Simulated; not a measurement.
## Screened interactions in CrOCl (Pmmn)

How strongly is the local Coulomb interaction screened in CrOCl (Pmmn)?

Program: an electronic-structure code. Level of theory: non-magnetic LDA, then constrained RPA, plane waves, PAW. Results are calculated unless marked as measured.

## Step 1: The structure

It takes space group Pmmn (No. 59, orthorhombic). The conventional cell has a = 3.190 Å, b = 3.867 Å, c = 7.952 Å, α = 90.00°, β = 90.00°, γ = 90.00°. Nearest to Cr lie 4 O at 1.98 to 2.03 Å and 2 Cl at 2.32 Å. Cl has 2 Cr at 2.32 Å nearest. Nearest to O lie 4 Cr at 1.98 to 2.03 Å. Farther neighbours and most contacts between anions are not listed.

The cell and positions are those that the Materials Project relaxed with its own functionals (PBE, PBE+U or r2SCAN), kept fixed. The program's search for lower electronic states was switched off, so nothing shows that the state found is the lowest. The default PAW set here is soft_2. Its files were made with PBE.

## Step 2: LDA bands and orbital weights

This step: DFT, LDA, plane waves, PAW.

input.yaml

```yaml
crystal:
  lattice:
    - [0.0, 2.2557241, -2.2557241]
    - [-3.86656054, 0.0, 0.0]
    - [0.0, 5.6232387, 5.6232387]
  atoms:
    - { symbol: Cr, position: [0.0, 0.0, 0.10604032] }
    - { symbol: Cr, position: [0.5, 0.5, 0.89395968] }
    - { symbol: Cl, position: [0.0, 0.5, 0.68142194] }
    - { symbol: Cl, position: [0.5, 0.0, 0.31857806] }
    - { symbol: O, position: [0.5, 0.0, 0.9478179] }
    - { symbol: O, position: [0.0, 0.5, 0.0521821] }
kpoints:
  mp_grid: { grid: [12, 8, 4] }
  band_path:
    path:
      - [[0.0, 0.0, 0.0], [0.5, 0.0, 0.0], [0.5, 0.5, 0.0], [0.0, 0.5, 0.0], [0.0, 0.0, 0.0], [0.0, 0.0, 0.5], [0.5, 0.0, 0.5], [0.5, 0.5, 0.5], [0.0, 0.5, 0.5], [0.0, 0.0, 0.5]]
      - [[0.5, 0.0, 0.0], [0.5, 0.0, 0.5]]
      - [[0.0, 0.5, 0.0], [0.0, 0.5, 0.5]]
      - [[0.5, 0.5, 0.0], [0.5, 0.5, 0.5]]
    npoints: 10
hamiltonian:
  xc: lda
scf:
  occupations: { method: gaussian, width: 0.08 }
  n_extra_bands: 24
  max_iter: 150
  lower_state_search: "off"
output:
  eigenvalues: true
  fatbands: true
  write_density: true
  write_potential: true
  elf: true
  volumetric_format: npy
```

Launch:

```
dft run input.yaml --threads 4 --pin off --max-ram 14745MiB --backend cpu --events-out ev --progress --plain --runs-dir out
```

Numbers of over 12 decimals in the logs are rounded to 6 here.

The log of the run:

```text
scf.n_extra_bands = 24 over 27 filled bands (N_el = 54.0): the run solves 51 bands
Engine: dft, aarch64-unknown-linux-gnu
Pseudopotentials: kind: paw
Pseudopotential: Cr, paw, valence charge 14, recommended cutoff 420 eV (normal), Cr.paw
Pseudopotential: Cl, paw, valence charge 7, recommended cutoff 420 eV (normal), Cl.paw
Pseudopotential: O, paw, valence charge 6, recommended cutoff 420 eV (normal), O.paw
Functional definition: SPW92
  exchange = slater_x
  correlation = pw_c
Crystal: 6 atoms, lattice volume = 98.091 Å³
Basis set: ecut = 420 eV, 1949 PW (Γ)
Bands: 51, of which v1, the nominal top of the filled ones, is band 27 counted from 1 (26 counted from 0)
Symmetry: 8 space group operations
Space group: Pmmn (ITA 59), of the structure as read, at distance tolerance 4.6e-5 Å
k-points: 105 of 384
Non-local potential: Cr, projectors of the file, l = 0: 3, l = 1: 2, l = 2: 3, l = 3: 1
Non-local potential: Cl, projectors of the file, l = 0: 2, l = 1: 2, l = 2: 2
Non-local potential: O, projectors of the file, l = 0: 2, l = 1: 2, l = 2: 1
PAW form: soft (Blöchl's): semilocal exchange-correlation on the pseudo side does not see the compensation charge
PAW frozen core: Cr, regenerated for the run's functional, and the local potential with it (the file was generated under x = pbe(κ = 0.804, μ = 0.219515), c = pbe(β = 0.066725))
PAW frozen core: Cl, regenerated for the run's functional, and the local potential with it (the file was generated under x = pbe(κ = 0.804, μ = 0.219515), c = pbe(β = 0.066725))
PAW frozen core: O, regenerated for the run's functional, and the local potential with it (the file was generated under x = pbe(κ = 0.804, μ = 0.219515), c = pbe(β = 0.066725))
PAW one-centre angular grid: Cr, 590 points (default); XC on 64 Gauss nodes
PAW one-centre angular grid: Cl, 110 points (default); XC on 64 Gauss nodes
PAW one-centre angular grid: O, 110 points (default); XC on 64 Gauss nodes
Initial density: superposition of atomic densities (neutral atoms: chi_scale 0, normalization atom), corrected by the library's trained network
Initial wavefunctions: pseudopotential atomic-orbital guess
Functional: x = slater, c = lda
SCF iter   1: F=—  HF=-9846.358402 eV  |F-HF|=—  |Δ(HF+E_count)|=         —  Δρ=1.14e-2  dr2=1.96e-1  ethr=1.77e-3  ⟨swp⟩=5.6  Hψ=22955  notcnv=0  defer=861
preconditioner: auto → LDOS  [metal: Δε(μ)=0.006 eV  Ē_g=15.020 eV  σ=0.080 eV  W_gap=0.04  n_scr=22 (ndim 8)  ℏωp=23.1 eV  f_vac=0.164  D(μ)=14.76/eV (n_scr^D=234)  β→1.0]
SCF iter   2: F=—  HF=-9846.339075 eV  |F-HF|=—  |Δ(HF+E_count)|=   1.93e-2  Δρ=1.37e-2  dr2=8.10e-2  ethr=3.63e-4  ⟨swp⟩=2.6  Hψ=9156  notcnv=0  defer=1785
SCF iter   3: F=—  HF=-9846.328584 eV  |F-HF|=—  |Δ(HF+E_count)|=   1.05e-2  Δρ=1.02e-2  dr2=4.88e-2  ethr=1.50e-4  ⟨swp⟩=2.9  Hψ=6999  notcnv=0  defer=1785
SCF iter   4: F=—  HF=-9846.318939 eV  |F-HF|=—  |Δ(HF+E_count)|=   9.64e-3  Δρ=2.39e-3  dr2=9.10e-3  ethr=9.03e-5  ⟨swp⟩=1.0  Hψ=3570  notcnv=0  defer=1785
SCF iter   5: F=—  HF=-9846.317862 eV  |F-HF|=—  |Δ(HF+E_count)|=   1.08e-3  Δρ=1.74e-3  dr2=3.30e-3  ethr=1.69e-5  ⟨swp⟩=2.0  Hψ=4893  notcnv=0  defer=1785
SCF iter   6: F=—  HF=-9846.317385 eV  |F-HF|=—  |Δ(HF+E_count)|=   4.77e-4  Δρ=8.18e-4  dr2=8.21e-4  ethr=6.11e-6  ⟨swp⟩=1.0  Hψ=3570  notcnv=0  defer=1785
SCF iter   7: F=—  HF=-9846.317272 eV  |F-HF|=—  |Δ(HF+E_count)|=   1.13e-4  Δρ=2.84e-4  dr2=9.39e-5  ethr=1.52e-6  ⟨swp⟩=1.2  Hψ=3615  notcnv=0  defer=1784
SCF iter   8: F=—  HF=-9846.317262 eV  |F-HF|=—  |Δ(HF+E_count)|=   1.01e-5  Δρ=9.41e-5  dr2=8.38e-6  ethr=1.74e-7  ⟨swp⟩=1.8  Hψ=3806  notcnv=0  defer=1780
SCF iter   9: F=—  HF=-9846.317262 eV  |F-HF|=—  |Δ(HF+E_count)|=   3.24e-7  Δρ=2.44e-5  dr2=6.67e-7  ethr=1.55e-8  ⟨swp⟩=2.5  Hψ=5063  notcnv=0  defer=1780
SCF iter  10: F=-9846.317262 eV  HF=-9846.317262 eV  |F-HF|=4.67e-8  |Δ(HF+E_count)|=   6.31e-8  Δρ=7.56e-6  dr2=5.41e-8  ethr=1.85e-10  ⟨swp⟩=9.5  Hψ=25397  notcnv=0
SCF 1 converged in 10 iterations: F = -9846.317262 eV  dr2 = 5.41e-8
  greatest PAW one-centre occupation: 1.000 electrons in one spin orbital (limit 2), on the Cr atom at site 1 (counted from 0), in its partial waves of l = 0
NSCF: frozen V_eff on 124 k-points
SCF converged after 10 iterations
Free energy (F): -9846.317262 eV
Harris-Foulkes:  -9846.317262 eV  (|F-HF|=4.67e-8)
Internal energy: -9846.267824 eV  (E = F + TS)
E sigma→0 (E₀):  -9846.292543 eV
Entropy (-TS):   -0.049438 eV (-8.240 meV/atom)
Fermi energy:    6.939330 eV
--- Per-component energies (eV) ---
  E_band       = -693.720155
  E_kinetic    = 1345.752934
  E_local      = -8288.345712  (includes V_loc(G=0)·N_el)
  E_nonlocal   = 326.795302
  E_hartree    = 3621.572295
  E_xc         = -628.319341
  E_vxc        = -777.436720  (∫ρ·V_xc dr)
  E_paw        = -3823.089404  (= ΣΔE_a)
  E_vpaw       = -543.640045  (= ΣTr[D̂ρ^β])
  E_aug_tail   = 0.005863  (compensation charges beyond the density's cutoff)
  E_ewald      = -2401.944836
  E_core_change = 1.305076  (= ΣΔE_core)
  E_smearing   = -0.049438  (= −TS)
  E_closure    = -0.000000  (closes the sum)
  Σ components = -9846.317262   (vs F -9846.317262, Δ=0.00e0)
--- Band table (eV; the first three rows and the last of 105) ---
  k-point 0: bands = [... 23 lower, 4.3127, 5.9606, 6.4465, 6.4975, 6.8913, 7.3064, 7.6242, 8.1299, ... 20 higher]
  k-point 1: bands = [... 23 lower, 4.2746, 5.9607, 6.4502, 6.5066, 6.8913, 7.2659, 7.6617, 8.0955, ... 20 higher]
  k-point 2: bands = [... 23 lower, 4.2306, 5.9607, 6.4534, 6.5154, 6.8912, 7.2318, 7.6927, 8.0704, ... 20 higher]
  k-point 104: bands = [... 23 lower, 3.5167, 6.7128, 6.7128, 6.9914, 6.9914, 7.2967, 7.2967, 8.7150, ... 20 higher]
```

It took 15 s on 4 threads of Arm Neoverse V1, shared host; peak memory 0.74 GiB; 57 s of CPU time.

In the SCF lines HF is the Harris–Foulkes energy and dr2 the Hartree energy of the density residual, in eV; the loop may stop once dr2 is under the threshold and the program's other checks hold. Hψ counts applications of the Hamiltonian.

Electronic bands along the path, in eV, zero at the Fermi level:

| point | band 24 | band 25 | band 26 | band 27 | band 28 | band 29 | band 30 | band 31 |
| --- | --- | --- | --- | --- | --- | --- | --- | --- |
| Γ | -2.63 | -0.98 | -0.49 | -0.44 | -0.05 | 0.37 | 0.68 | 1.19 |
| halfway | -3.24 | -0.55 | -0.09 | -0.01 | 0.01 | 0.16 | 0.46 | 1.04 |
| X | -2.96 | -0.17 | -0.17 | 0.00 | 0.00 | 0.02 | 0.02 | 1.28 |
| halfway | -3.23 | -0.46 | -0.46 | 0.03 | 0.03 | 0.15 | 0.15 | 1.69 |
| S | -3.50 | -0.21 | -0.21 | 0.03 | 0.03 | 0.40 | 0.40 | 1.79 |
| halfway | -3.68 | -0.27 | -0.27 | 0.07 | 0.07 | 0.37 | 0.37 | 1.56 |
| Y | -3.11 | -0.64 | -0.64 | 0.11 | 0.11 | 0.46 | 0.46 | 2.05 |
| halfway | -2.90 | -0.52 | -0.47 | -0.38 | 0.06 | 0.14 | 0.25 | 1.82 |
| Γ | -2.63 | -0.98 | -0.49 | -0.44 | -0.05 | 0.37 | 0.68 | 1.19 |
| halfway | -2.66 | -0.98 | -0.49 | -0.43 | -0.05 | 0.33 | 0.72 | 1.16 |
| Z | -2.71 | -0.98 | -0.49 | -0.42 | -0.05 | 0.29 | 0.75 | 1.13 |
| halfway | -3.16 | -0.58 | -0.08 | -0.08 | 0.08 | 0.14 | 0.49 | 1.00 |
| U | -2.96 | -0.15 | -0.15 | -0.01 | -0.01 | 0.00 | 0.00 | 1.20 |
| halfway | -3.18 | -0.46 | -0.46 | 0.04 | 0.04 | 0.12 | 0.12 | 1.60 |
| R | -3.42 | -0.23 | -0.23 | 0.05 | 0.05 | 0.36 | 0.36 | 1.78 |
| halfway | -3.45 | -0.31 | -0.31 | 0.20 | 0.20 | 0.38 | 0.38 | 1.55 |
| T | -3.05 | -0.67 | -0.67 | 0.11 | 0.11 | 0.43 | 0.43 | 2.05 |
| halfway | -2.96 | -0.52 | -0.46 | -0.38 | 0.06 | 0.07 | 0.30 | 1.70 |
| Z | -2.71 | -0.98 | -0.49 | -0.42 | -0.05 | 0.29 | 0.75 | 1.13 |
| jump to X | -2.96 | -0.17 | -0.17 | 0.00 | 0.00 | 0.02 | 0.02 | 1.28 |
| halfway | -2.96 | -0.16 | -0.16 | -0.01 | -0.01 | 0.01 | 0.01 | 1.24 |
| U | -2.96 | -0.15 | -0.15 | -0.01 | -0.01 | 0.00 | 0.00 | 1.20 |
| jump to Y | -3.11 | -0.64 | -0.64 | 0.11 | 0.11 | 0.46 | 0.46 | 2.05 |
| halfway | -3.11 | -0.65 | -0.65 | 0.11 | 0.11 | 0.44 | 0.44 | 2.05 |
| T | -3.05 | -0.67 | -0.67 | 0.11 | 0.11 | 0.43 | 0.43 | 2.05 |
| jump to S | -3.50 | -0.21 | -0.21 | 0.03 | 0.03 | 0.40 | 0.40 | 1.79 |

Of the projections kept (Cr 3d, Cl 3p, O 2p), the largest for each band there; the rest of the weight can lie on other orbitals:

| point | band 24 | band 25 | band 26 | band 27 | band 28 | band 29 | band 30 | band 31 |
| --- | --- | --- | --- | --- | --- | --- | --- | --- |
| Γ | Cl 3p 0.64 | Cr 3d 1.00 | Cr 3d 0.93 | Cr 3d 0.73 | Cr 3d 1.00 | Cr 3d 0.81 | Cr 3d 0.72 | Cr 3d 0.76 |
| X | Cl 3p 0.85 | Cr 3d 0.71 | Cr 3d 0.71 | Cr 3d 0.95 | Cr 3d 0.95 | Cr 3d 0.94 | Cr 3d 0.94 | Cr 3d 0.75 |
| S | Cl 3p 0.87 | Cr 3d 0.89 | Cr 3d 0.89 | Cr 3d 0.90 | Cr 3d 0.90 | Cr 3d 0.79 | Cr 3d 0.79 | Cr 3d 0.65 |
| Y | Cl 3p 0.74 | Cr 3d 0.91 | Cr 3d 0.91 | Cr 3d 0.89 | Cr 3d 0.89 | Cr 3d 0.74 | Cr 3d 0.74 | Cr 3d 0.60 |
| Γ | Cl 3p 0.64 | Cr 3d 1.00 | Cr 3d 0.93 | Cr 3d 0.73 | Cr 3d 1.00 | Cr 3d 0.81 | Cr 3d 0.72 | Cr 3d 0.76 |
| Z | Cl 3p 0.64 | Cr 3d 1.00 | Cr 3d 0.95 | Cr 3d 0.73 | Cr 3d 1.00 | Cr 3d 0.83 | Cr 3d 0.71 | Cr 3d 0.77 |

ELF in the ac plane at fractional y = 0.000, with atoms of Cr and Cl and O within 0.2 Å of it. It is the smooth field of the valence electrons, not physical close to the nuclei.

Values, 24 rows by 16 columns, each cell a mean:
```
0.11 0.10 0.13 0.36 0.72 0.83 0.76 0.52 0.34 0.52 0.76 0.83 0.72 0.36 0.13 0.10
0.07 0.08 0.17 0.44 0.71 0.80 0.76 0.57 0.43 0.57 0.76 0.80 0.71 0.44 0.17 0.08
0.03 0.04 0.12 0.33 0.58 0.75 0.80 0.80 0.79 0.80 0.80 0.75 0.58 0.33 0.12 0.04
0.01 0.02 0.04 0.11 0.28 0.48 0.62 0.70 0.73 0.70 0.62 0.48 0.28 0.11 0.04 0.02
0.01 0.01 0.01 0.03 0.07 0.15 0.26 0.34 0.37 0.34 0.26 0.15 0.07 0.03 0.01 0.01
0.01 0.01 0.01 0.01 0.02 0.03 0.04 0.07 0.08 0.07 0.04 0.03 0.02 0.01 0.01 0.01
0.02 0.02 0.01 0.01 0.01 0.01 0.01 0.01 0.01 0.01 0.01 0.01 0.01 0.01 0.01 0.02
0.02 0.02 0.02 0.01 0.01 0.01 0.01 0.00 0.00 0.00 0.01 0.01 0.01 0.01 0.02 0.02
0.02 0.02 0.01 0.01 0.01 0.01 0.00 0.00 0.00 0.00 0.00 0.01 0.01 0.01 0.01 0.02
0.01 0.01 0.01 0.01 0.01 0.01 0.01 0.01 0.01 0.01 0.01 0.01 0.01 0.01 0.01 0.01
0.01 0.01 0.01 0.01 0.01 0.02 0.04 0.06 0.07 0.06 0.04 0.02 0.01 0.01 0.01 0.01
0.01 0.01 0.01 0.03 0.09 0.19 0.30 0.38 0.41 0.38 0.30 0.19 0.09 0.03 0.01 0.01
0.01 0.02 0.08 0.25 0.47 0.64 0.73 0.78 0.80 0.78 0.73 0.64 0.47 0.25 0.08 0.02
0.03 0.05 0.23 0.53 0.72 0.82 0.86 0.88 0.89 0.88 0.86 0.82 0.72 0.53 0.23 0.05
0.04 0.09 0.38 0.69 0.81 0.86 0.86 0.85 0.84 0.85 0.86 0.86 0.81 0.69 0.38 0.09
0.07 0.16 0.49 0.76 0.84 0.84 0.74 0.53 0.40 0.53 0.74 0.84 0.84 0.76 0.49 0.16
0.11 0.19 0.49 0.76 0.85 0.84 0.72 0.45 0.29 0.45 0.72 0.84 0.85 0.76 0.49 0.19
0.13 0.17 0.34 0.64 0.83 0.86 0.82 0.72 0.66 0.72 0.82 0.86 0.83 0.64 0.34 0.17
0.29 0.23 0.15 0.22 0.48 0.72 0.79 0.79 0.79 0.79 0.79 0.72 0.48 0.22 0.15 0.23
0.70 0.62 0.39 0.18 0.14 0.27 0.45 0.54 0.56 0.54 0.45 0.27 0.14 0.18 0.39 0.62
0.92 0.88 0.76 0.49 0.20 0.10 0.14 0.19 0.20 0.19 0.14 0.10 0.20 0.49 0.76 0.88
0.94 0.91 0.82 0.57 0.25 0.11 0.16 0.23 0.25 0.23 0.16 0.11 0.25 0.57 0.82 0.91
0.80 0.74 0.51 0.25 0.14 0.29 0.52 0.63 0.65 0.63 0.52 0.29 0.14 0.25 0.51 0.74
0.44 0.34 0.17 0.12 0.38 0.72 0.81 0.79 0.75 0.79 0.81 0.72 0.38 0.12 0.17 0.34
```
Columns run along a (3.2 Å), rows up along c (8.0 Å). Atoms in or near the plane, at fractional coordinates: Cr at (0.00, 0.11), Cl at (0.50, 0.32), O at (0.50, 0.95).

Electrostatic potential energy in the ac plane at fractional y = 0.000, with atoms of Cr and Cl and O within 0.2 Å of it. With pseudopotentials it is smooth inside the atoms' cores, unlike the true potential.

Values in eV, 24 rows by 16 columns, each cell a mean:
```
  3   4   5   6   5 -15 -33 -42 -44 -42 -33 -15   5   6   5   4
  9   8   9   8   7 -12 -31 -41 -42 -41 -31 -12   7   8   9   8
 11  11  11  10   9   4 -11 -22 -25 -22 -11   4   9  10  11  11
 11  11  11  11  11  10  10   8   7   8  10  10  11  11  11  11
 12  12  12  12  12  12  12  11  11  11  12  12  12  12  12  12
 12  12  12  12  12  12  12  12  12  12  12  12  12  12  12  12
 12  12  12  12  12  12  12  12  12  12  12  12  12  12  12  12
 12  12  12  12  12  12  12  12  12  12  12  12  12  12  12  12
 12  12  12  12  12  12  12  12  12  12  12  12  12  12  12  12
 12  12  12  12  12  12  12  12  12  12  12  12  12  12  12  12
 12  12  12  12  12  12  12  12  12  12  12  12  12  12  12  12
 12  12  12  12  12  12  12  12  12  12  12  12  12  12  12  12
 12  12  12  11  11  10   9   8   8   8   9  10  11  11  12  12
 12  12  11  10   8   5  -1  -5  -7  -5  -1   5   8  10  11  12
 11  11  10   7   2 -11 -25 -34 -36 -34 -25 -11   2   7  10  11
 10  10   8   4  -8 -29 -43 -44 -44 -44 -43 -29  -8   4   8  10
  9   9   7   4  -9 -29 -43 -44 -44 -44 -43 -29  -9   4   7   9
  6   6   6   4  -1 -15 -30 -38 -40 -38 -30 -15  -1   4   6   6
-11 -10  -5  -1   2   1  -3  -8 -10  -8  -3   1   2  -1  -5 -10
-31 -30 -26 -17  -5   2   4   5   5   5   4   2  -5 -17 -26 -30
-36 -36 -35 -29 -15   0   5   7   8   7   5   0 -15 -29 -35 -36
-35 -36 -35 -30 -16  -1   5   7   8   7   5  -1 -16 -30 -35 -36
-33 -33 -30 -21  -8   2   4   3   1   3   4   2  -8 -21 -30 -33
-19 -17 -12  -4   2   0 -14 -24 -27 -24 -14   0   2  -4 -12 -17
```
Columns run along a (3.2 Å; values clipped at the 3rd and 97th percentile), rows up along c (8.0 Å). Atoms in or near the plane, at fractional coordinates: Cr at (0.00, 0.11), Cl at (0.50, 0.32), O at (0.50, 0.95).

(Continued in part 2 of 3.)

[Paths, hosts, dates, memory and timing lines, banners, echoed tables and standing remarks are left out of the program output.]

[Logs are printed without paths, hosts, clocks, repeated set-up lines and the standing remarks that a program may print on its own settings, such as how far it seeks lower states.]

[Runs of the session that timed out or met a known fault of the program may be left out.]

[Hosts, paths, dates, database ids (printed as entryN), source tags and the programs' standing remarks are cut or masked in the printed files.]
